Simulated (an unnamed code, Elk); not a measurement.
# Cost against accuracy in the optics of CaP2 (model structure), part 2 of 2

Aim: to see which settings the spectrum of CaP2 (model structure) depends on, and what each costs. The structure is a model built here, which may or may not match a known phase. It was built so: All N replaced by P and Sr replaced by Ca in the I4/mmm structure of SrN2. The cell is first relaxed with the unnamed code.

Elk 11.2.3 (patched build); DFT, PBE, all-electron APW+lo, Dirac cores, scalar-relativistic bands, independent-particle optical response without local fields.

So far. Step 3 (Ground state): There are states at the Fermi level within the smearing, so the occupations stay smeared and the carriers get a Drude term. Step 5 (Broadening, 0.5 eV): The Drude plasma energy along the first axis goes from 3.94 to 3.76 eV and the centre of weight of the strongest loss peak stays at 16.0 eV.

**6. Ground state for the next step**

The same ground state, with the settings of the next step.

This step: DFT, PBE, all-electron APW+lo, Dirac cores, scalar-relativistic bands, ground state (Elk 11.2.3 (patched build)).

elk.in reads:

```
tasks
  1
  120

xctype
  20

nempty
  24

lorbcnd
  .true.

rgkmax
  7.0

swidth
  0.0018375

maxscl
  100

epsengy
  1e-05

sppath
  './'

avec
  -3.8443872137 3.8443872137 7.5184386928
  3.8443872137 -3.8443872137 7.5184386928
  3.8443872137 3.8443872137 -7.5184386928

atoms
  2
  'Ca.in'
  1
  0.0000000000 0.0000000000 0.0000000000   0.000 0.000 0.000
  'P.in'
  2
  0.6307322443 0.6307322443 1.0000000000   0.000 0.000 0.000
  0.3692677557 0.3692677557 1.0000000000   0.000 0.000 0.000

ngridk
  7 7 7

vkloff
  0.0500 0.1500 0.2500
```

Run with:

```bash
> OMP_NUM_THREADS=2 elk
```

Numbers of over 12 decimals in the logs are rounded to 6 here.

The program printed:

```text
                  :      396.05175712853
 Madelung                    :     -1634.4571094612
 xc potential                :     -106.79766406467
 exchange                    :     -80.583178478180
 correlation                 :     -2.003904
 electron entropic           :    -0.57005445614522E-03
 total energy                :     -1364.6553219369

Density of states at Fermi energy :    51.94208889
 (states/Hartree/unit cell)

Estimated indirect band gap :   0.1624173710E-03
 from k-point 104 to k-point 185
[...]
muffin-tins (core leakage)
  species : 1 (Ca)
[...]
species : 2 (P)
   atom 1                    :    12.56255815     (  0.1418564522E-02)
   atom 2                    :    12.56255815     (  0.1418564522E-02)
 total in muffin-tins        :    43.31694667
 total calculated charge     :    49.99716731
 total charge                :    50.00000000
 error                       :   0.2832692441E-02

┌──────────────────────────────┐
│ Self-consistent loop stopped │
└──────────────────────────────┘

Warning : core states of species 2 leak from the muffin-tin :   0.1418564522E-02

Wrote STATE.OUT
[key lines of the parts left out:]
total energy                :     -1364.6553219370
```

**7. More empty states**

How many empty bands does the window need?

This step: DFT, PBE, all-electron APW+lo, Dirac cores, scalar-relativistic bands, independent-particle optical response without local fields (Elk 11.2.3 (patched build)).

Edit elk.in of step 6 so:

```diff
@@ -1,4 +1,10 @@
 tasks
-  1
-  120
+  121
+
+optcomp
+  1 1
+  3 3
+
+intraband
+  .true.
 
@@ -17,9 +23,7 @@
 swidth
-  0.0018375
+  0.0110248
 
-maxscl
-  100
-
-epsengy
-  1e-05
+wplot
+  400 100 0
+  0.0 1.46997
```

Run with:

```bash
> OMP_NUM_THREADS=2 elk
```

The program printed:

```text
┌─────────────────────────────────┐
│ Elk code version 11.2.3 started │
└─────────────────────────────────┘

Info(readinput): the functional depends on the density's gradient
 muffin-tin radial points multiplied by    2.00000
 (not where nrmtscf is given)

┌────────────────────┐
│ Current task : 121 │
└────────────────────┘
Info(checkmt): changed muffin-tin radius of species 2 (P) from   2.2000 to   1.9408

Info(dielectric):
 dielectric tensor written to EPSILON_ij.OUT
 optical conductivity written to SIGMA_ij.OUT
 plasma frequency written to PLASMA_ij.OUT
 for components
  i = 1, j = 1
  i = 3, j = 3

┌──────────────────┐
│ Elk code stopped │
└──────────────────┘
```

This step gave:

```
centre of weight of the strongest loss peak in the window : 16.01 eV
Drude plasma energy, first axis                           : 3.937 eV
```

The runs together, line E ∥ x. The Im ε, E ∥ x by photon energy; read off at these points:

```
photon energy (eV)  base run  more empty states
              0.50      34.0               34.0
              1.00      11.6               11.6
              1.50      6.34               6.34
              2.00      3.40               3.40
              2.50      3.78               3.78
              3.00      4.88               4.88
              3.50      6.52               6.52
              3.70      6.62               6.62
              4.00      6.47               6.47
              4.50      5.87               5.87
              5.00      5.09               5.09
              5.50      4.88               4.88
              6.00      5.64               5.64
              6.50      6.24               6.24
              7.00      5.77               5.77
              7.50      5.19               5.19
              8.00      4.42               4.42
              8.50      4.05               4.05
              9.00      3.16               3.16
              9.50      2.28               2.28
             10.00      1.81               1.81
             10.50      1.59               1.59
             11.00      1.50               1.50
             11.50      1.43               1.43
             12.00      1.18               1.18
             12.50      1.12               1.12
             13.00     0.990              0.990
             13.50     0.817              0.817
             14.00     0.610              0.610
             14.50     0.500              0.500
             15.00     0.381              0.381
             15.50     0.294              0.294
             16.00     0.255              0.255
             16.50     0.238              0.238
             17.00     0.218              0.218
             17.50     0.187              0.187
             18.00     0.161              0.161
             18.50     0.138              0.138
             19.00     0.120              0.120
             19.50     0.103              0.103
```

The Drude plasma energy along the first axis stays at 3.94 eV and the centre of weight of the strongest loss peak stays at 16.0 eV.

**8. Result**

The series side by side:

```
no.                    run  Drude plasma energy, first axis (eV)  centre of weight of the strongest loss peak in the window (eV)
  1  independent particles                                 3.937                                                           16.03
  2     broadening, 0.5 eV                                 3.756                                                           16.02
  3      more empty states                                 3.937                                                           16.01
```

**9. What came out**

```
Drude plasma energy, first axis                                       : 3.94 eV
centre of weight of the strongest loss peak in the window, first axis : 16.0 eV
```

What this shows: The Drude plasma energy along the first axis moves most in “broadening, 0.5 eV” (-5 %). It changes by under 1 % in “more empty states”. Along x the bare Drude plasma energy is 3.9 eV; Re ε first rises through zero at 1.76 eV, far lower, because interband transitions screen the carriers. Im ε is 4.2 there, so the loss peak at that energy is weak. Across the runs of step 8 the Drude plasma energy, first axis runs from 3.76 eV (broadening, 0.5 eV) to 3.94 eV (more empty states). The carriers' damping of 0.3 eV is typed, not computed; at 0.8 eV the carriers give 52 % of Im ε along the first axis; the rest comes from the sum over bands, which at low energy also holds close bands and the noise of the mesh. In the base run the sum runs over mesh points 0.31 Å⁻¹ apart with no interpolation, so peaks are partly noise of the mesh, and the Drude plasma energy, a sum over the Fermi surface, isn't converged. Besides steps told in other documents, this task had 2 runs with a known fault of program or setting; those not told in a step above aren't shown.

[Machine, clock and banner lines and Python warnings are left out of the logs.]

[Logs are printed without paths, hosts, clocks, repeated set-up lines and the standing remarks that a program may print on its own settings, such as how far it seeks lower states.]

[Hosts, paths, dates, database ids (printed as entryN), source tags and the programs' standing remarks are cut or masked in the printed files.]
